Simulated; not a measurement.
## TaC (Fm-3m): optical mode 1 T1u, doublet against strain, fitted and tested on a withheld row

The database entry behind the starting cell differs from later determinations by our own check (0.1 to 0.3 % short, probably kX units), so it need not match the best structure at ambient conditions.

System: TaC (Fm-3m), 1 C and 1 Ta in the cell. From the study “TaC (Fm-3m): modes against biaxial strain in the (001) plane”.

Method: DFT LDA, scalar-relativistic, plane waves, PAW; PAW set soft_1. Settings shared by all rows: cutoff 420 eV, 16×16×16 k-mesh. These are harmonic frequencies at zero temperature: anharmonic shifts, linewidths and thermal expansion are left out. Spin-orbit coupling is left out, which can matter for the heavy elements here. The runs are without spin polarisation, although the cell has an odd electron count. The PAW files were made for PBE; the program adapts parts of them to the functional of the run, but their partial waves stay those of PBE, an approximation that was not tested in this session. Only the zone centre was solved, so an instability at another wavevector cannot show here.

Optical modes are counted from below at rest and tracked from member to member by their patterns, and modes that stay within 0.3 cm⁻¹ of each other stand once; labels, where given, are those at rest; the edges not held and the atoms are relaxed in each cell; all runs use 16×16×16 k points and Methfessel-Paxton smearing of 0.2 eV.

Computed values, one withheld:

```tsv
strain (%)	optical mode 1 T1u, doublet (cm⁻¹)
-4	714.6
-3	?
-2	645.4
-1	610.0
0	574.3
1	538.5
2	502.9
3	468.5
4	434.9
```

Choose a law, fit it, and give the withheld optical mode 1 T1u, doublet (strain = -3 %).

**Law.** A mode that keeps its pattern shifts smoothly with strain, linearly at first; a cubic holds the slope and its change. In symbols, ω = c0 + c1 x + c2 x² + c3 x³, x in %, with optical mode 1 T1u, doublet in cm⁻¹.

**Fit.** Least squares on 8 rows gives c0 = 574.168, c1 = -35.826, c2 = 0.03474 and c3 = 0.05404.

```tsv
strain (%)	computed	fit	computed − fit
-4	714.6	714.57	0.03
-2	645.4	645.53	-0.13
-1	610.0	609.97	0.03
0	574.3	574.17	0.13
1	538.5	538.43	0.07
2	502.9	503.09	-0.19
3	468.5	468.46	0.04
4	434.9	434.88	0.02
```

At zero strain the mode shifts by -35.8 cm⁻¹, or -6.24 %, for each percent of strain.

**Prediction.** At strain = -3 % the law predicts 680.50 cm⁻¹. The computed value is 680.1 cm⁻¹, 0.40 below the prediction (0.1 % of it). The row lies between fitted rows, so this is an interpolation. The miss is 4.1 times the rms residual of the fit, 0.10.

Measured cost of this study's runs, whether or not they are used above (LDA, TaC, 2 atoms, k-mesh 16×16×16, cutoff 420 eV), all on 4 threads of Intel Xeon at 2.70GHz, shared host:

| run | runs | wall time |
| --- | --- | --- |
| cell relaxation | 10 | 3.5 to 12 s each |
| DFPT phonons | 9 | 10 to 29 s each |

[Logs are printed without paths, hosts, clocks, repeated set-up lines and the standing remarks that a program may print on its own settings, such as how far it seeks lower states.]

[Hosts, paths, dates, database ids (printed as entryN), source tags and the programs' standing remarks are cut or masked in the printed files.]
